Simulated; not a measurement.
# k-point convergence of GW for Germanium (Fd-3m, 2 atoms a cell)

How dense a mesh does GW need for Germanium (Fd-3m, 2 atoms a cell), and how does the time grow?

Program: an electronic-structure code. Level of theory: G0W0 on r2SCAN, plane waves, PAW; PAW set soft_1. Results are calculated unless marked as measured.

## (1) The structure

Symmetry: Fd-3m, No. 227, cubic system. Conventional cell: a = 5.658 Å, b = 5.658 Å, c = 5.658 Å, α = 90.00°, β = 90.00°, γ = 90.00°. Nearest to Ge lie 4 Ge at 2.45 Å.

The cell and positions come from the Crystallography Open Database and are kept as given unless a step says otherwise.

## (2) The 4×4×4 mesh

G0W0 replaces the xc potential by the self-energy, built once from these orbitals. Only a window of levels is corrected, while the sums run over the empty bands that the input names. This step takes PAW set soft_1 files.

File input.yaml:

```yaml
crystal:
  lattice:
    - [0.0, 2.82891, 2.82891]
    - [2.82891, 0.0, 2.82891]
    - [2.82891, 2.82891, 0.0]
  atoms:
    - { symbol: Ge, position: [0.0, 0.0, 0.0] }
    - { symbol: Ge, position: [0.25, 0.25, 0.25] }
kpoints:
  mp_grid: { grid: [4, 4, 4] }
hamiltonian:
  xc: r2scan
  pseudopotentials: { kind: paw, paw: { folder: soft_1 } }
scf:
  occupations: { method: fixed }
gw:
  n_empty_bands: 102
  ecut_chi: 100
  qp_bands: [v2, c2]
  qp_kpoints: band_edges
  screening: { model: contour_deformation }
```

Run with:

```console
$ dft run input.yaml --threads 4 --pin off --max-ram 138240MiB --backend cuda --events-out ev --progress --plain --runs-dir out --devices 1 --max-vram 26GiB
```

Numbers of over 12 decimals in the logs are rounded to 6 here.

What it wrote:

```text
GPUs: using 1 of 1 available (devices: 1).
Engine: dft, x86_64-unknown-linux-gnu
Pseudopotentials: kind: paw
Pseudopotential: Ge, paw, valence charge 14, recommended cutoff 500 eV (meta_gga), soft_1/Ge.paw
Functional definition: r2SCAN
  parameter k0 = 0.174
  parameter k1 = 0.065
  parameter a1 = 4.9479
  exchange = r2scan_x(k0 = k0, k1 = k1, a1 = a1)
  correlation = r2scan_c
device memory: the entry about to start is reckoned to put 1.6 GiB on a device that reports 47.3 GiB free (of which the cap on the GPU budget leaves the run 26.0 GiB)
GPU FFT provider: cuFFT
GPU libraries: cuBLAS 13.8.2, cuFFT 12.4.0, cuSOLVER 12.3.4
Crystal: 2 atoms, lattice volume = 45.278 Å³
Basis set: ecut = 500 eV, 1139 PW (Γ), exchange–correlation on 120×120×120 points (64 copies of the dense FFT grid, shifted against one another)
Bands: 18, of which v1, the nominal top of the filled ones, is band 14 counted from 1 (13 counted from 0)
Symmetry: 48 space group operations
Space group: Fd-3m (ITA 227), of the structure as read, at distance tolerance 3.6e-5 Å
k-points: 8 of 64
Non-local potential: Ge, projectors of the file, l = 0: 2, l = 1: 2, l = 2: 3, l = 3: 1
PAW form: soft (Blöchl's): semilocal exchange-correlation on the pseudo side does not see the compensation charge
PAW frozen core: Ge, regenerated for the run's functional (the file was generated under x = pbe(κ = 0.804, μ = 0.219515), c = pbe(β = 0.066725))
PAW one-centre angular grid: Ge, 590 points (default); XC on 160 Gauss nodes
Initial density: superposition of atomic densities (chi_scale 0.1, normalization cell)
Initial wavefunctions: pseudopotential atomic-orbital guess
GPU buffer pool allocated for 27000 grid points (all kernels)
GPU transforms: local potential and band sums: pruned to the plane-wave sphere, on 30×30×30
Functional: x = r2scan, c = r2scan; τ floored in thin density (d = 2e-4 eV/Å³)
iter 1 solved again at ethr=2.01e-3 eV; its pass at ethr=3.10e-3 eV (dr2=5.62e-1 eV) is discarded
SCF iter   1: F=—  HF=-8605.510332 eV  |F-HF|=—  |Δ(HF+E_count)|=         —  Δρ=4.06e-2  dr2=5.63e-1  dr2_τ=5.35e-3  ethr=2.01e-3  ⟨swp⟩=1.0  Hψ=801  notcnv=0  defer=2
preconditioner: auto → none  [insulator: Δε(μ)=0.166 eV  Ē_g=24.255 eV  n_scr=14 (ndim 8)  ℏωp=29.2 eV  f_vac=0.000  ε∞_Penn≈2.4]
SCF iter   2: F=—  HF=-8605.555374 eV  |F-HF|=—  |Δ(HF+E_count)|=   4.50e-2  Δρ=2.05e-2  dr2=1.19e-1  dr2_τ=7.75e-4  ethr=2.01e-3  ⟨swp⟩=2.2  Hψ=167  notcnv=0  defer=12
SCF iter   3: F=—  HF=-8605.589074 eV  |F-HF|=—  |Δ(HF+E_count)|=   3.37e-2  Δρ=3.14e-3  dr2=1.86e-3  dr2_τ=3.71e-5  ethr=4.24e-4  ⟨swp⟩=3.1  Hψ=278  notcnv=0  defer=12
SCF iter   4: F=—  HF=-8605.587151 eV  |F-HF|=—  |Δ(HF+E_count)|=   1.92e-3  Δρ=6.81e-4  dr2=7.90e-5  dr2_τ=1.11e-6  ethr=6.64e-6  ⟨swp⟩=2.6  Hψ=283  notcnv=0  defer=12
SCF iter   5: F=—  HF=-8605.587192 eV  |F-HF|=—  |Δ(HF+E_count)|=   4.07e-5  Δρ=1.36e-4  dr2=3.59e-6  dr2_τ=6.24e-8  ethr=2.82e-7  ⟨swp⟩=2.0  Hψ=257  notcnv=0  defer=12
SCF iter   6: F=-8605.587193 eV  HF=-8605.587193 eV  |F-HF|=5.53e-9  |Δ(HF+E_count)|=   1.13e-6  Δρ=4.07e-6  dr2=1.82e-9  dr2_τ=9.56e-11  ethr=3.57e-10  ⟨swp⟩=3.8  Hψ=601  notcnv=0
SCF 1 converged in 6 iterations: F = -8605.587193 eV  dr2 = 1.82e-9
[...]
device memory: the entry about to start is reckoned to put 2.4 GiB on a device that reports 47.3 GiB free (of which the cap on the GPU budget leaves the run 26.0 GiB)
NSCF: frozen V_eff on 8 k-points
[...]
device memory: the entry about to start is reckoned to put 2.9 GiB on a device that reports 47.3 GiB free (of which the cap on the GPU budget leaves the run 26.0 GiB)
NSCF: frozen V_eff on 8 k-points
G₀W₀ screening: q 1/8
[... further progress lines ...]
device memory: the entry about to start is reckoned to put 0.4 GiB on a device that reports 47.2 GiB free (of which the cap on the GPU budget leaves the run 26.0 GiB)
NSCF: frozen V_eff on 1 k-points
SCF converged after 6 iterations
Free energy (F): -8605.587193 eV
Harris-Foulkes:  -8605.587193 eV  (|F-HF|=5.53e-9)
Internal energy: -8605.587193 eV  (E = F + TS)
E sigma→0 (E₀):  -8605.587193 eV
Fermi energy:    8.380296 eV
--- Per-component energies (eV) ---
  E_band       = -317.501222
  E_kinetic    = 185.505042
  E_local      = -4504.931585  (includes V_loc(G=0)·N_el)
  E_nonlocal   = 437.995932
  E_hartree    = 2151.049603
  E_xc         = -131.627709
  E_vxc        = -136.472669  (∫ρ·V_xc dr)
  E_paw        = -4054.272240  (= ΣΔE_a)
  E_vpaw       = -608.806322  (= ΣTr[D̂ρ^β])
  E_aug_tail   = -0.000008  (compensation charges beyond the density's cutoff)
  E_vtau       = 7.109291  (kinetic-family band-sum trace: ∫τ·v_τ [+ j·A + Jᵃ·Aᵃ] dr)
  E_ewald      = -2687.134708
  E_core_change = -2.171521  (= ΣΔE_core)
  E_smearing   = -0.000000  (= −TS)
  E_closure    = 0.000000  (closes the sum)
  Σ components = -8605.587193   (vs F -8605.587193, Δ=0.00e0)
--- Band table (eV; the first three rows and the last of 8) ---
  k-point 0: bands = [... 10 lower, -4.9129, 8.3803, 8.3803, 8.3803, 8.8302, 11.0981, 11.0981, 11.0981]
  k-point 1: bands = [... 10 lower, -4.1335, 3.5530, 7.4501, 7.4501, 9.3352, 12.2418, 12.2418, 14.4863]
  k-point 2: bands = [... 10 lower, -2.7180, 0.5189, 6.8967, 6.8967, 8.8415, 12.3728, 12.3728, 16.0328]
  k-point 7: bands = [... 10 lower, -0.7223, -0.7223, 4.3217, 4.3217, 13.0765, 13.0765, 13.4287, 13.4287]
--- G₀W₀: contour deformation, 8 samples at zero and on the imaginary axis and 2 off it, 64 q-points, 102 empty bands' worth ---
  eigenvalues of the whole cell's RPA ε∞ on this k-mesh (on a slab, of 1 + 4πα/V) = 242.5919, 242.5919, 242.5919; static W/v taken at q = 0 is 0.004122
  bands read: the sum over 116 bands ends inside a degenerate multiplet in 1 slot, whose members it reads at an even weight; the widest, k=2: bands 116 to 117 (counted from 1) at 1/2 each
  gw.qp_kpoints: band_edges: 5 of 8 stored k-points solved, in 1 pass; an edge of the gap read off the rows below is read off those points alone
    valence top: of the k-points left out ik 5 came nearest to being solved in a further pass, in band 14 (counted from 1, as in the quasiparticle table): it holds the edge there only if its correction is more favourable than any solved in that band by at least 1.576 eV; those differ by 0.017 eV
    conduction bottom: of the k-points left out ik 4 came nearest to being solved in a further pass, in band 15 (counted from 1, as in the quasiparticle table): it holds the edge there only if its correction is more favourable than any solved in that band by at least 0.956 eV; those differ by 0.485 eV
    ik  band        ε_KS         Σx   Σc(E_QP)       V_xc       Z   E_QP_lin       E_QP  E_QP is
     0    13      8.3803   -15.8980     1.0607   -14.6589  0.7768     8.2011     8.2019  root
     0    14      8.3803   -15.8980     1.0607   -14.6589  0.7768     8.2011     8.2019  root
     0    15      8.8302   -12.4360    -4.0781   -16.9275  0.7760     9.2494     9.2436  root
     0    16     11.0981    -8.2626    -4.1670   -12.5649  0.7648    11.2340    11.2334  root
     1    13      7.4501   -15.4943     1.2453   -14.0792  0.7708     7.2797     7.2804  root
     1    14      7.4501   -15.4943     1.2453   -14.0792  0.7708     7.2797     7.2804  root
     1    15      9.3352    -9.7393    -3.9542   -13.8857  0.7777     9.5284     9.5274  root
     1    16     12.2418    -8.2034    -4.4407   -12.7357  0.7696    12.3335    12.3334  root
     2    13      6.8967   -15.5748     1.4884   -13.9076  0.7655     6.7171     6.7179  root
     2    14      6.8967   -15.5748     1.4884   -13.9076  0.7655     6.7171     6.7179  root
     2    15      8.8415    -9.7916    -3.8289   -13.7844  0.7805     9.0061     9.0054  root
     2    16     12.3728    -7.4527    -4.4862   -11.9602  0.7755    12.3941    12.3941  root
     3    13      6.2435   -15.1355     1.5944   -13.3585  0.7610     6.0597     6.0610  root
     3    14      6.2435   -15.1355     1.5944   -13.3585  0.7610     6.0597     6.0610  root
     3    15      9.5951    -7.5860    -3.8472   -11.4222  0.7811     9.5840     9.5840  root
     3    16     11.4453    -8.2247    -4.3647   -12.6351  0.7737    11.4910    11.4909  root
     6    13      5.1537   -15.2261     2.0708   -12.9689  0.7408     4.9661     4.9673  root
     6    14      5.1537   -15.2261     2.0708   -12.9689  0.7408     4.9661     4.9673  root
     6    15      9.3499    -7.2464    -3.8340   -11.0083  0.7858     9.2782     9.2779  root
     6    16      9.3499    -7.2464    -3.8340   -11.0083  0.7858     9.2782     9.2779  root
```

Elapsed: 6.2 s, on 1 × NVIDIA H100 80GB HBM3 (shared by 3 runs) with 4 threads of AMD EPYC 7R13 (Zen 3), shared host; peak memory 1.1 GiB; 11 s of CPU time.

This step gave:

| Quantity | Value |
| --- | --- |
| bands summed | 116 |
| RPA ε∞ on this mesh (eigenvalues) | 242.6, 242.6, 242.6 |
| plane waves in the screening matrix | 113 |
| q-points in the mesh | 64 |
| G0W0 gap on the mesh | 0.8036 eV |
| k of the valence top | 0, 0, 0 |
| k of the conduction bottom | 0, 0, -0.5 |
| starting gap on the mesh | 0.4499 eV |
| Z at the valence top | 0.7768 |
| Z at the conduction bottom | 0.7805 |
| least direct G0W0 gap on the computed points | 1.042 eV |

The gap on the mesh goes from 0.45 eV to 0.80 eV, a correction of +0.35 eV. Between the two edge states, bare exchange in place of the xc potential would open the gap by 5.23 eV, and correlation takes back 4.89 eV.

## (3) The 6×6×6 mesh

A second mesh at equal bands and cutoff isolates the sampling error.

input.yaml: that of step 2 with these lines changed.

```diff
@@ -9,3 +9,3 @@
 kpoints:
-  mp_grid: { grid: [4, 4, 4] }
+  mp_grid: { grid: [6, 6, 6] }
 hamiltonian:
```

What it wrote:

```text
GPUs: using 1 of 1 available (devices: 1).
[...]
GPU FFT provider: cuFFT
GPU libraries: cuBLAS 13.8.2, cuFFT 12.4.0, cuSOLVER 12.3.4
Crystal: 2 atoms, lattice volume = 45.278 Å³
Basis set: ecut = 500 eV, 1139 PW (Γ), exchange–correlation on 120×120×120 points (64 copies of the dense FFT grid, shifted against one another)
Bands: 18, of which v1, the nominal top of the filled ones, is band 14 counted from 1 (13 counted from 0)
[... 1 set-up line as in the run before ...]
[...]
k-points: 16 of 216
[...]
GPU buffer pool allocated for 27000 grid points (all kernels)
[...]
SCF iter   6: F=-8605.791342 eV  HF=-8605.791342 eV  |F-HF|=3.93e-9  |Δ(HF+E_count)|=   9.81e-7  Δρ=3.93e-6  dr2=1.48e-9  dr2_τ=8.94e-11  ethr=3.57e-10  ⟨swp⟩=3.9  Hψ=1248  notcnv=0
SCF 1 converged in 6 iterations: F = -8605.791342 eV  dr2 = 1.48e-9
[...]
NSCF: frozen V_eff on 16 k-points, pencils in batches of 32, up to order 72
[...]
0    13      8.3525   -15.5382     0.7242   -14.6486  0.7666     8.1859     8.1870  root
     0    14      8.3525   -15.5382     0.7242   -14.6486  0.7666     8.1859     8.1870  root
     0    15      8.7961   -12.8800    -3.6676   -16.9385  0.7679     9.1973     9.1870  root
     0    16     11.0783    -8.4082    -4.0164   -12.5751  0.7561    11.2298    11.2288  root
     1    13      7.8042   -15.2419     0.8376   -14.2436  0.7631     7.6425     7.6436  root
     1    14      7.8042   -15.2419     0.8376   -14.2436  0.7631     7.6425     7.6436  root
     1    15      9.6005   -10.3407    -3.6970   -14.2617  0.7664     9.8268     9.8244  root
     1    16     11.8074    -8.5380    -4.2066   -12.8764  0.7499    11.9400    11.9392  root
[...]
15    13      4.4752   -14.6161     2.1078   -12.3035  0.7229     4.2683     4.2704  root
    15    14      4.4752   -14.6161     2.1078   -12.3035  0.7229     4.2683     4.2704  root
    15    15     11.3405    -7.6957    -4.1762   -11.8713  0.7569    11.3399    11.3399  root
    15    16     11.3405    -7.6957    -4.1762   -11.8713  0.7569    11.3399    11.3399  root
[key lines of the parts left out:]
SCF converged after 6 iterations
Free energy (F): -8605.791342 eV
Fermi energy:    8.352473 eV
```

Wall time 11 s (1 × NVIDIA H100 80GB HBM3 (shared by 3 runs) with 4 threads); peak memory 1.2 GiB.

Numbers from this step:

| Quantity | Value |
| --- | --- |
| bands summed | 116 |
| RPA ε∞ on this mesh (eigenvalues) | 90.35, 90.35, 90.35 |
| plane waves in the screening matrix | 113 |
| q-points in the mesh | 216 |
| G0W0 gap on the mesh | 0.7941 eV |
| k of the valence top | 0, 0, 0 |
| k of the conduction bottom | 0, 0, -0.5 |
| starting gap on the mesh | 0.4437 eV |
| Z at the valence top | 0.7666 |
| Z at the conduction bottom | 0.7711 |
| least direct G0W0 gap on the computed points | 1.000 eV |

Against the run with 4×4×4 mesh, 102 empty bands, screening to 100 eV, PAW set soft_1 files, the gap moves by −0.009 eV.

## (4) The 8×8×8 mesh

input.yaml: that of step 3 with these lines changed.

```diff
@@ -9,3 +9,3 @@
 kpoints:
-  mp_grid: { grid: [6, 6, 6] }
+  mp_grid: { grid: [8, 8, 8] }
 hamiltonian:
```

What it wrote:

```text
GPUs: using 1 of 1 available (devices: 1).
[...]
GPU FFT provider: cuFFT
GPU libraries: cuBLAS 13.8.2, cuFFT 12.4.0, cuSOLVER 12.3.4
Crystal: 2 atoms, lattice volume = 45.278 Å³
Basis set: ecut = 500 eV, 1139 PW (Γ), exchange–correlation on 120×120×120 points (64 copies of the dense FFT grid, shifted against one another)
Bands: 18, of which v1, the nominal top of the filled ones, is band 14 counted from 1 (13 counted from 0)
[...]
1    16     11.5460    -8.5964    -4.0796   -12.8249  0.7501    11.6962    11.6949  root
[...]
28    13      4.2952   -14.5513     2.1875   -12.1533  0.7147     4.0818     4.0847  root
    28    14      4.2952   -14.5513     2.1875   -12.1533  0.7147     4.0818     4.0847  root
    28    15     13.0505    -8.3136    -4.8962   -13.3226  0.7282    13.1638    13.1632  root
    28    16     13.0505    -8.3136    -4.8962   -13.3226  0.7282    13.1638    13.1632  root
[key lines of the parts left out:]
SCF converged after 6 iterations
Free energy (F): -8605.821607 eV
Fermi energy:    8.347028 eV
```

Wall time 35 s (1 × NVIDIA H100 80GB HBM3 (shared by 3 runs) with 4 threads); peak memory 1.3 GiB; 64 s of CPU time.

This step gave:

| Quantity | Value |
| --- | --- |
| bands summed | 116 |
| RPA ε∞ on this mesh (eigenvalues) | 47.69, 47.69, 47.69 |
| plane waves in the screening matrix | 113 |
| G0W0 gap on the mesh | 0.8031 eV |
| k of the valence top | 0, 0, 0 |
| k of the conduction bottom | 0, 0, -0.5 |
| starting gap on the mesh | 0.4423 eV |
| least direct G0W0 gap on the computed points | 0.9953 eV |

Against the run with 6×6×6 mesh, 102 empty bands, screening to 100 eV, PAW set soft_1 files, the gap moves by +0.009 eV.

## (5) The 10×10×10 mesh

input.yaml: that of step 4 with these lines changed.

```diff
@@ -9,3 +9,3 @@
 kpoints:
-  mp_grid: { grid: [8, 8, 8] }
+  mp_grid: { grid: [10, 10, 10] }
 hamiltonian:
```

What it wrote:

```text
GPUs: using 1 of 1 available (devices: 1).
[...]
GPU FFT provider: cuFFT
GPU libraries: cuBLAS 13.8.2, cuFFT 12.4.0, cuSOLVER 12.3.4
Crystal: 2 atoms, lattice volume = 45.278 Å³
Basis set: ecut = 500 eV, 1139 PW (Γ), exchange–correlation on 120×120×120 points (64 copies of the dense FFT grid, shifted against one another)
Bands: 18, of which v1, the nominal top of the filled ones, is band 14 counted from 1 (13 counted from 0)
[...]
1    16     11.3971    -8.5984    -4.0102   -12.7684  0.7540    11.5583    11.5569  root
[...]
46    13      4.3595   -14.5726     2.1475   -12.2098  0.7172     4.1411     4.1442  root
    46    14      4.3595   -14.5726     2.1475   -12.2098  0.7172     4.1411     4.1442  root
    46    15     12.0439    -7.7192    -4.3790   -12.1244  0.7459    12.0702    12.0701  root
    46    16     12.0439    -7.7192    -4.3790   -12.1244  0.7459    12.0702    12.0701  root
[key lines of the parts left out:]
SCF converged after 6 iterations
Free energy (F): -8605.828027 eV
Fermi energy:    8.345689 eV
```

Run time: 73 s. Hardware: 1 × NVIDIA H100 80GB HBM3 (shared by 3 runs) with 4 threads; peak memory 1.4 GiB.

This step gave:

| Property | Result |
| --- | --- |
| bands summed | 116 |
| RPA ε∞ on this mesh (eigenvalues) | 31.81, 31.81, 31.81 |
| plane waves in the screening matrix | 113 |
| G0W0 gap on the mesh | 0.8148 eV |
| k of the valence top | 0, 0, 0 |
| k of the conduction bottom | 0, 0, -0.5 |
| starting gap on the mesh | 0.4418 eV |
| least direct G0W0 gap on the computed points | 0.9992 eV |

Against the run with 8×8×8 mesh, 102 empty bands, screening to 100 eV, PAW set soft_1 files, the gap moves by +0.012 eV.

## (6) The meshes together

Times are wall times on 1 × NVIDIA H100 80GB HBM3 (shared by 3 runs) with 4 threads of AMD EPYC 7R13 (Zen 3), shared host, good to a factor of about two.

| mesh | points | irreducible | start (eV) | G0W0 (eV) | shift (eV) | RPA ε∞ (mean) | time |
| --- | --- | --- | --- | --- | --- | --- | --- |
| 4×4×4 | 64 | 8 | 0.450 | 0.804 | +0.354 | 242.59 | 6.2 s |
| 6×6×6 | 216 | 16 | 0.444 | 0.794 | +0.350 | 90.35 | 11 s |
| 8×8×8 | 512 | 29 | 0.442 | 0.803 | +0.361 | 47.69 | 35 s |
| 10×10×10 | 1000 | 47 | 0.442 | 0.815 | +0.373 | 31.81 | 73 s |

## (7) What came out

- 4×4×4: 0.804 eV (shift +0.354)
- 6×6×6: 0.794 eV (shift +0.350)
- 8×8×8: 0.803 eV (shift +0.361)
- 10×10×10: 0.815 eV (shift +0.373)
- settings: r2SCAN start, 102 empty bands, 100 eV

In words: The shift is +0.35 eV on 4×4×4 and +0.37 eV on 10×10×10; the last step moves it by +0.012 eV. The RPA ε∞ (mean) ranges from 31.81 to 242.59 and ends at 31.81; the coarsest mesh overstates it. On 10×10×10 the states that bound the G0W0 gap lie 0.466 eV apart in the start, so part of the shift is a change of edge. From 64 to 1000 points the time grows 12-fold. Bands and cutoff are modest here, so the values stand off the basis limit. The RPA ε∞ on this mesh reaches over 25; with a narrow direct gap a coarse mesh can overstate it, and the correction is then too small. The many-body steps are scalar-relativistic: spin-orbit coupling is not in them.

[Paths, hosts, dates, memory and timing lines, banners, echoed tables and standing remarks are left out of the program output.]

[Logs are printed without paths, hosts, clocks, repeated set-up lines and the standing remarks that a program may print on its own settings, such as how far it seeks lower states.]

[Runs of the session that timed out or met a known fault of the program may be left out.]

[Cells called generated may have been cut or substituted from an entry of the Crystallography Open Database or the Materials Project.]

[Hosts, paths, dates, database ids (printed as entryN), source tags and the programs' standing remarks are cut or masked in the printed files.]
